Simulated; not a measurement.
# P_Al in AlPO4 (P3_121), charge +1, part 2 of 2

One charge state (+1) of a antisite in AlPO4 (P3_121), run in a cell of 72 host atoms with 1 Al taken out and 1 P put in.

Plane-wave PAW DFT, PBEsol; relaxation and single points of a defect supercell at fixed charge in a uniform background.

So far: The starting structure; Relaxation, PBEsol.

## (2) Relaxation, PBEsol (continued)

Level of this step: plane-wave PAW DFT, PBEsol; relaxation of all atoms of a defect supercell at fixed charge in a uniform background.

The steps of the relaxation:

```
step  energy less that of the first step (eV)  largest force component (eV/Å)
   1                                   0.0000                          7.5886
   2                                  -2.2532                          5.0111
   3                                  -3.7013                          1.1873
   4                                  -4.0856                          0.8755
   5                                  -4.2964                          0.5352
   6                                  -4.2973                          1.3076
   7                                  -4.4572                          0.3043
   8                                  -4.5293                          0.4309
   9                                  -4.5700                          0.2813
  10                                  -4.6889                          0.2989
  11                                  -4.6706                          0.3105
  12                                  -4.7266                          0.1003
  13                                  -4.7222                          0.2242
  14                                  -4.7364                          0.0276
  15                                  -4.7383                          0.0178
  16                                  -4.7386                          0.0348
  17                                  -4.7388                          0.0194
  18                                  -4.7388                          0.0195
```

Relaxation steps 11, 13 were tried and not accepted.

The atoms that moved most (Å, from the sites as typed, ahead of the random displacement, the mean shift of all atoms taken out):

```
atom      dx      dy      dz  length
 O52   0.564  -0.265   0.027   0.624
 O67   0.556   0.267  -0.032   0.618
 O43  -0.055  -0.244  -0.283   0.377
 O64  -0.055   0.242   0.279   0.373
 O72  -0.004  -0.140  -0.221   0.262
 O15  -0.002   0.143   0.219   0.262
 O46  -0.137   0.201   0.032   0.245
 O25  -0.129  -0.198  -0.026   0.238
```

The largest force component ends at 0.0195 eV/Å, within the tolerance of 0.02 eV/Å. The energy fell by 4.74 eV, counted from the randomly displaced start.

Neighbours of P55 at the end:

```
atom  distance (Å)
 O65         1.629
 O44         1.630
 O67         1.692
 O52         1.693
 P42         3.059
 P23         3.059
 P60         3.166
 P41         3.167
```

## (3) Levels and charges at this geometry

The relaxed structure is kept and the sampling changed to a 2×2×2 shifted mesh. This run also reports how far each state near the gap is spread, and the spin density at the nuclei.

The sampling is now a 2×2×2 shifted mesh.

File qp1_M1.point/input.yaml:

```yaml
crystal:
  checkpoint: "../qp1_M1.relax.run"
  host: checkpoint
total_charge: 1
basis:
  ecutwfc: 420
  xc_grid: 2
hamiltonian:
  xc: pbesol
kpoints:
  mp_grid: { grid: [2, 2, 2], shift: [0.5, 0.5, 0.5] }
magnetization:
  spin_polarized: true
  initial_magnetization: 1
  spin_locking: { lock_magnetization: hard }
scf:
  occupations: { method: fermi_dirac, width: 0.01 }
  max_iter: 100
output:
  forces: true
  eigenvalues: true
  charged_corrections:
    epsilon: [2.41, 2.41, 2.45]
    static_epsilon: 4.71
    defect_position: [0.733586, 0.5, 0.333333]
  eigenstates: { localisation: true }
  populations: true
  efg: {}
checkpoint:
  read: "../qp1_M1.relax.run"
  write: "../qp1_M1.point.run"
  compress: false
  write_wavefunctions: false
  write_every: 100000
```

Launch:

```console
> dft run input.yaml --threads 4 --pin off --max-ram 7536MiB --backend cpu --events-out ev --progress --plain --runs-dir out
```

Numbers of over 12 decimals in the logs are rounded to 6 here.

The program printed:

```text
[...]
crystal.checkpoint: the structure is that of <dir>, a `relax` run, at its step 18: its result, under pbesol at a charge of 1 e; 72 atoms read, 0 with a starting moment; crystal.structure_sha256 for this input is
[...]
Crystal: 72 atoms, lattice volume = 946.487 Å³
Basis set: ecut = 420 eV, 18493 PW (Γ), exchange–correlation on 144×144×150 points (8 copies of the dense FFT grid, shifted against one another)
Bands: 265, of which v1, the nominal top of the filled ones, is band 193 counted from 1 (192 counted from 0)
Symmetry: 1 space group operations
[...]
k-points: 4 of 8 (time reversal used)
[...]
Starting moments: Σ|m| = 1 μB on 72 of 72 sites; this step starts from the density that it was given
[...]
SCF iter   6: F=-42379.749062 eV  HF=-42379.749062 eV  |F-HF|=3.22e-9  |Δ(HF+E_count)|=   1.15e-8  Δρ=3.69e-7 (↑3.24e-7 ↓3.69e-7)  dr2=4.22e-9  dr2_m=1.79e-10  M=1.000 μB ∫|m|=1.050 μB  ethr=1.55e-11  ⟨swp⟩=3.5  Hψ=5123  notcnv=0
SCF 1 converged in 6 iterations: F = -42379.749062 eV  dr2 = 4.22e-9
[...]
SCF converged after 6 iterations
Stability checked in part: among states of this total moment the steps that led to this state did not find it unstable. No probe was made; neither looks for a lower state of another moment (fixed_total_moment; see scf.lower_state_search)
Magnetization: 1.0000 μB (193.0000 up, 192.0000 down)
Absolute magnetization: 1.0558 μB (∫|ρ↑−ρ↓|, with the PAW one-centre terms)
[...]
Per-site moments (μB) at R_I (Å): [(4.108480107502424e-5, 0.717222), (0.000137685, 0.714891), (-3.397483828409305e-5, 0.718916), [... 69 left out ...]
Free energy (F): -42379.749062 eV
[...]
Internal energy: -42379.749062 eV  (E = F + TS)
E sigma→0 (E₀):  -42379.749062 eV
Fermi energy:    4.816337 (↑ 6.136295, ↓ 3.779550) eV
[...]
--- Forces (eV/Å), atoms counted from 1 ---
  atom   1  Al    -0.00652345    -0.00701727    -0.00657392
  atom   2  Al    -0.00113387    -0.00290106     0.00000375
  [... 20 atoms left out ...]
  atom  23  P      0.00439948     0.00047947    -0.00320151
  [... 17 atoms left out ...]
  atom  41  P      0.00214851    -0.01261223    -0.00022138
  atom  42  P     -0.00079904    -0.00494897    -0.01090676
  [... 1 atom left out ...]
  atom  44  O     -0.01190522     0.00830909    -0.01012504
  [... 4 atoms left out ...]
  atom  49  O     -0.00157340     0.00191503     0.00047061
  [... 2 atoms left out ...]
  atom  52  O     -0.01191769     0.02193845     0.02499886
  [... 2 atoms left out ...]
  atom  55  P      0.01087014    -0.01645212     0.00785924
  [... 4 atoms left out ...]
  atom  60  P     -0.00453769     0.00769092     0.01026393
  [... 4 atoms left out ...]
  atom  65  O      0.01671588     0.01663911    -0.01794772
  [... 1 atom left out ...]
  atom  67  O      0.00316679    -0.02847818    -0.02782010
  [... 5 atoms left out ...]
  max |Σ_I F_I| component: 7.15e-5 eV/Å
--- PAW observables at the nuclei: V_zz in 10²¹ V/m², potentials from the cell's mean, atoms counted from 1 ---
  [... 44 lines on atoms farther from the defect left out ...]
  atom  23  P  V_zz =    +4.393568   η = 0.1116   by run symmetry: allowed
            electrostatic potential = -1486.317767 V   contact ρ = 15948.410891 e/Å³   contact ρ_s (e/Å³): all electrons +0.047924, valence +0.047093
  [... 34 lines on atoms farther from the defect left out ...]
  atom  41  P  V_zz =    +3.548330   η = 0.4467   by run symmetry: allowed
[...]
atom  42  P  V_zz =    +4.379485   η = 0.1054   by run symmetry: allowed
[...]
atom  44  O  V_zz =   +15.003592   η = 0.1914   by run symmetry: allowed
[...]
atom  49  O  V_zz =   +10.889060   η = 0.1566   by run symmetry: allowed
[...]
atom  52  O  V_zz =   +14.040144   η = 0.1895   by run symmetry: allowed
[...]
atom  55  P  V_zz =    -6.528068   η = 0.1907   by run symmetry: allowed
[...]
atom  60  P  V_zz =    +3.547558   η = 0.4435   by run symmetry: allowed
[...]
atom  65  O  V_zz =   +15.012751   η = 0.1898   by run symmetry: allowed
[...]
atom  67  O  V_zz =   +14.037629   η = 0.1886   by run symmetry: allowed
[...]
--- Charged-cell corrections in eV (Makov–Payne, q = +1.000 e, ε = [2.410, 2.410, 2.450] of the electrons, 4.710 with the ions) ---
[...]
E_corr1          = +0.857489  (monopole, q²α_M/2ε̄L, of the cell on which ε is isotropic)
  F Makov-Payne    = n/a  (the rows are of the electrons' constant alone; dft place-levels tells what screens the charge)
[...]
--- Band table (eV; the first three rows and the last of 8) ---
[...]
[... further k-points left out ...]
--- Löwdin populations: 72 sites ---
  site symbol       q [e]    m [muB]
     0     Al      1.5944     0.0006
     1     Al      1.5983     0.0007
  [... 20 atoms left out ...]
    22      P      2.7724     0.0045
  [... 17 atoms left out ...]
    40      P      2.7764     0.0083
    41      P      2.7722     0.0044
  [... 1 atom left out ...]
    43      O      6.6882     0.0230
  [... 4 atoms left out ...]
    48      O      6.7705     0.0007
  [... 2 atoms left out ...]
    51      O      6.7074     0.1330
  [... 2 atoms left out ...]
    54      P      3.2496     0.5703
  [... 4 atoms left out ...]
    59      P      2.7762     0.0084
  [... 4 atoms left out ...]
    64      O      6.6882     0.0229
  [... 1 atom left out ...]
    66      O      6.7074     0.1326
  [... 5 atoms left out ...]
  spilling = 0.014906 (of n_electrons = 385.000000)
```

It took 1.8 min on 4 threads of Intel Xeon 6975P-C (Granite Rapids), shared host; peak memory 5.1 GiB.

Under PBEsol at a 2×2×2 shifted mesh the largest force component on this structure is 0.03 eV/Å.

From eigenstates.tsv, first k-point; energies on the run's zero. The participation number counts the atoms that a state is spread over, of 72; bands count from 0.

```
spin  band  energy (eV)  occupation  participation  largest share on  share
down   186        1.953        1.00           32.3               O71   0.06
down   187        1.969        1.00           27.0               O33   0.08
down   188        2.014        1.00           22.5               O17   0.09
down   189        2.028        1.00           33.1               O51   0.05
down   190        2.069        1.00           30.5               O31   0.07
down   191        2.098        1.00           25.9               O32   0.08
down   192        5.478        0.00            4.0               P55   0.44
down   193        8.517        0.00           66.2               P55   0.03
down   194        8.834        0.00           12.4               P55   0.24
down   195        9.059        0.00           32.5               P55   0.11
down   196        9.340        0.00           35.3               P55   0.11
  up   187        1.966        1.00           25.3               O33   0.08
  up   188        2.012        1.00           22.5               O17   0.09
  up   189        2.026        1.00           32.9               O51   0.05
  up   190        2.068        1.00           30.4               O31   0.07
  up   191        2.097        1.00           25.6               O32   0.08
  up   192        4.176        1.00            4.1               P55   0.42
  up   193        8.204        0.00            4.6               P55   0.44
  up   194        8.502        0.00           61.2               P55   0.04
  up   195        8.981        0.00           26.3               P55   0.13
  up   196        9.254        0.00           58.0               P55   0.05
  up   197        9.338        0.00           45.9               P55   0.08
```

Under PBEsol at the first k-point of a 2×2×2 shifted mesh, the highest filled state is spin up, spread over 4 of 72 atoms, and the lowest empty one, 1.30 eV above it, is spin down, spread over 4 of 72 atoms.

Valence electrons by atom (Löwdin), nearest atoms first, with the excess over far atoms of the same element, which can also hold differences between inequivalent host sites (the log counts sites from 0):

```
atom  distance from the centre (Å)  electrons  excess
 P55                          0.12      3.250   0.479
 O65                          1.56      6.688  -0.097
 O44                          1.56      6.688  -0.097
 O52                          1.71      6.707  -0.078
 O67                          1.72      6.707  -0.078
 P42                          3.00      2.772   0.001
 P23                          3.00      2.772   0.002
 P41                          3.19      2.776   0.006
```

The largest moments in the atoms' spheres: P55 0.14, O52 0.12, O67 0.12, O44 0.03, O65 0.03, O43 0.01 μB.

Isotropic hyperfine couplings from the contact spin densities (Fermi contact term with core polarisation, no dipolar part), the largest:

```
atom  isotope  distance from the centre (Å)  contact spin density (e/Å³)  A (MHz)
 P55      31P                          0.12                         14.8   3967.5
 O67      17O                          1.72                         1.90   -170.9
 O52      17O                          1.71                         1.89   -169.7
 P60      31P                          3.20                        0.236     63.4
 P41      31P                          3.19                        0.231     61.9
 O44      17O                          1.56                        0.394    -35.4
 O65      17O                          1.56                        0.394    -35.4
 P23      31P                          3.00                       0.0479     12.9
 P42      31P                          3.00                       0.0478     12.8
 O43      17O                          3.86                       0.0707     -6.4
```

## (4) A run that was set up wrongly

The same state is set up once more, with less care.

File qp1_M1.try0/input.yaml:

```yaml
crystal:
  lattice:
    - [9.957685, 6.0e-08, 0.0]
    - [-4.97884255, 8.62360814, 0.0]
    - [0.0, 0.0, 11.02217119]
  atoms:
    - { symbol: Al, position: [0.23427765, -0.00190546, 0.33481409] }
    - { symbol: Al, position: [-0.0028898, 0.24222956, 0.66354188] }
[... 12 atom lines left out ...]
    - { symbol: O, position: [0.4462313, 0.30921735, 0.08420995] }
[... 7 atom lines left out ...]
    - { symbol: P, position: [-0.00923518, 0.72595441, 0.17202827] }
[... 10 atom lines left out ...]
    - { symbol: O, position: [0.0634481, 0.84383487, 0.27375658] }
[... 6 atom lines left out ...]
    - { symbol: P, position: [0.50391979, 0.22054689, 0.16142129] }
    - { symbol: P, position: [0.76484743, 0.27479427, 0.49487838] }
[... 1 atom line left out ...]
    - { symbol: O, position: [0.79121768, 0.43645098, 0.4384007] }
[... 4 atom lines left out ...]
    - { symbol: O, position: [0.72030039, 0.15734028, 0.39284901] }
[... 2 atom lines left out ...]
    - { symbol: O, position: [0.60377948, 0.32414129, 0.27176692] }
[... 2 atom lines left out ...]
    - { symbol: P, position: [0.72206463, 0.50048453, 0.33344521] }
[... 4 atom lines left out ...]
    - { symbol: P, position: [0.78361738, 0.78036359, 0.50533001] }
[... 4 atom lines left out ...]
    - { symbol: O, position: [0.85549647, 0.56447713, 0.2288555] }
[... 1 atom line left out ...]
    - { symbol: O, position: [0.77932746, 0.6767875, 0.39478004] }
[... 4 atom lines left out ...]
    - { symbol: O, position: [0.63726705, 0.69174474, 0.58256847] }
  host:
    repeats: [2, 2, 1]
    atoms:
      - { symbol: Al, position: [0.46717172, 0.0, 0.33333333] }
      - { symbol: Al, position: [0.0, 0.46717172, 0.66666667] }
      # ... 16 more atoms of the perfect host
total_charge: 1
basis:
  ecutwfc: 420
  xc_grid: 2
  ecutrho_ratio: 2
hamiltonian:
  xc: pbesol
kpoints:
  mp_grid: { grid: [1, 1, 1], shift: [0.25, 0.25, 0.25] }
magnetization:
  spin_polarized: true
  initial_magnetization: 1
  spin_locking: { lock_magnetization: hard }
scf:
  occupations: { method: fixed }
  max_iter: 80
output:
  forces: true
  eigenvalues: true
  charged_corrections:
    epsilon: [2.41, 2.41, 2.45]
    static_epsilon: 4.71
    defect_position: [0.733586, 0.5, 0.333333]
```

The program printed:

```text
[...]
Warning: basis.ecutrho_ratio = 2 (ecutrho = 840 eV) is below the records' recommended 1680 eV
settings of this run that can trade accuracy for cost: basis.ecutrho_ratio < 4. Do not mix this run's numbers with those of runs without the same settings; the input reference describes each key
[...]
Crystal: 72 atoms, lattice volume = 946.487 Å³
Basis set: ecut = 420 eV, 18493 PW (Γ), exchange–correlation on 120×120×128 points (8 copies of the dense FFT grid, shifted against one another)
Bands: 265, of which v1, the nominal top of the filled ones, is band 193 counted from 1 (192 counted from 0)
Symmetry: 1 space group operations
[...]
k-points: 1
[...]
Starting moments: Σ|m| = 1 μB on 72 of 72 sites
[...]
SCF iter   1: F=—  HF=-42418.125892 eV  |F-HF|=—  |Δ(HF+E_count)|=         —  Δρ=6.20e-2 (↑6.11e-2 ↓6.20e-2)  dr2=1.29e2  dr2_m=2.66e-1  M=1.000 μB ∫|m|=1.082 μB  β_m=0.30  ethr=3.10e-3  ⟨swp⟩=5.0  Hψ=2060  notcnv=0  defer=132
[...]
SCF iter  11: F=-42380.134759 eV  HF=-42380.134759 eV  |F-HF|=1.10e-8  |Δ(HF+E_count)|=   2.67e-7  Δρ=1.21e-6 (↑1.15e-6 ↓1.21e-6)  dr2=4.26e-8  dr2_m=1.83e-10  M=1.000 μB ∫|m|=1.114 μB  ethr=2.60e-11  ⟨swp⟩=20.0  Hψ=4126  notcnv=0
SCF 1 converged in 11 iterations: F = -42380.134759 eV  dr2 = 4.26e-8
[...]
SCF converged after 11 iterations
[...]
Magnetization: 1.0000 μB (193.0000 up, 192.0000 down)
Absolute magnetization: 1.1198 μB (∫|ρ↑−ρ↓|, with the PAW one-centre terms)
[...]
Per-site moments (μB) at R_I (Å): [(-1.925159136558819e-6, 0.717222), (0.000137755, 0.714891), (-3.326099476973638e-5, 0.718916), [... 69 left out ...]
Free energy (F): -42380.134759 eV
[...]
Internal energy: -42380.134759 eV  (E = F + TS)
E sigma→0 (E₀):  -42380.134759 eV
Fermi energy:    4.181823 (↑ 4.181823, ↓ 2.098482) eV
[...]
--- Forces (eV/Å), atoms counted from 1 ---
  atom   1  Al    -0.00176878    -0.00028550    -0.00376928
  atom   2  Al     0.00038124    -0.00192227    -0.00344026
  [... 20 atoms left out ...]
  atom  23  P      0.00298044     0.00469623    -0.00505146
  [... 17 atoms left out ...]
  atom  41  P      0.01096902     0.00493921    -0.00019849
  atom  42  P     -0.00207874     0.00601273    -0.01440255
  [... 1 atom left out ...]
  atom  44  O     -0.01174848     0.00146940    -0.01226724
  [... 4 atoms left out ...]
  atom  49  O      0.00354615     0.00909432    -0.01905335
  [... 2 atoms left out ...]
  atom  52  O     -0.00498554    -0.00400888    -0.00651617
  [... 2 atoms left out ...]
  atom  55  P      0.01142874    -0.01301762     0.00469527
  [... 4 atoms left out ...]
  atom  60  P     -0.00154896     0.00384118     0.00248397
  [... 4 atoms left out ...]
  atom  65  O     -0.00228949     0.00923995     0.00722391
  [... 1 atom left out ...]
  atom  67  O      0.00184912    -0.01079875    -0.01727536
  [... 5 atoms left out ...]
  max |Σ_I F_I| component: 2.64e-4 eV/Å
[...]
--- Band table (eV) ---
[...]
```

Wall time 28 s (4 threads); peak memory 2.5 GiB.

The run finished. A setting was moved off its sound value on purpose, so it serves as a test and not as the result.

The fault put into the input: a density cutoff under four times the waves'.

What was changed: basis.ecutrho_ratio = 2.

Its energy stands 0.357 eV below that of the sound run.

## (5) What came out

| Quantity | Value |
| --- | --- |
| charge | +1 |
| total moment | 1.00 μB, locked in the input |
| energy gained in the first finished relaxation of this state as set up | 4.74 eV, from the randomly displaced start |
| largest displacement from the ideal sites | 0.62 Å |
| neighbours of P55 | O 1.63, O 1.63, O 1.69, O 1.69, P 3.06, P 3.06 Å |
| move of P55 off its site | 0.12 Å |
| highest filled state at the first k-point | spin up, spread over 4 of 72 atoms |
| lowest empty state at the first k-point | 1.30 eV above it, spin down, spread over 4 of 72 atoms |
| largest contact hyperfine coupling | 3968 MHz (31P, P55) |

At charge +1 the cell relaxes by 4.74 eV from its start (a figure that depends in part on that start) in its first finished relaxation; after the last one (PBEsol) atoms stand up to 0.62 Å from the ideal sites; at the first k-point the highest filled state is spread over 4 of 72 atoms and the lowest empty one lies 1.30 eV above it. The energy fell by 4.739 eV from the randomly displaced start; against the sites as typed, O52 ends farthest off, by 0.62 Å, once the mean shift is taken out. What this leaves open: PBEsol makes the gap too small and tends to spread out bound carriers.

[Logs are printed without paths, hosts, clocks, repeated set-up lines and the standing remarks that a program may print on its own settings, such as how far it seeks lower states.]

[Hosts, paths, dates, database ids (printed as entryN), source tags and the programs' standing remarks are cut or masked in the printed files.]

[A defect's name tells the site on which it was built; relaxed atoms can leave that site.]

[For some hosts the program warned that the k-mesh of the response run may be too coarse for force constants and the static dielectric constant; such warnings are not shown here.]
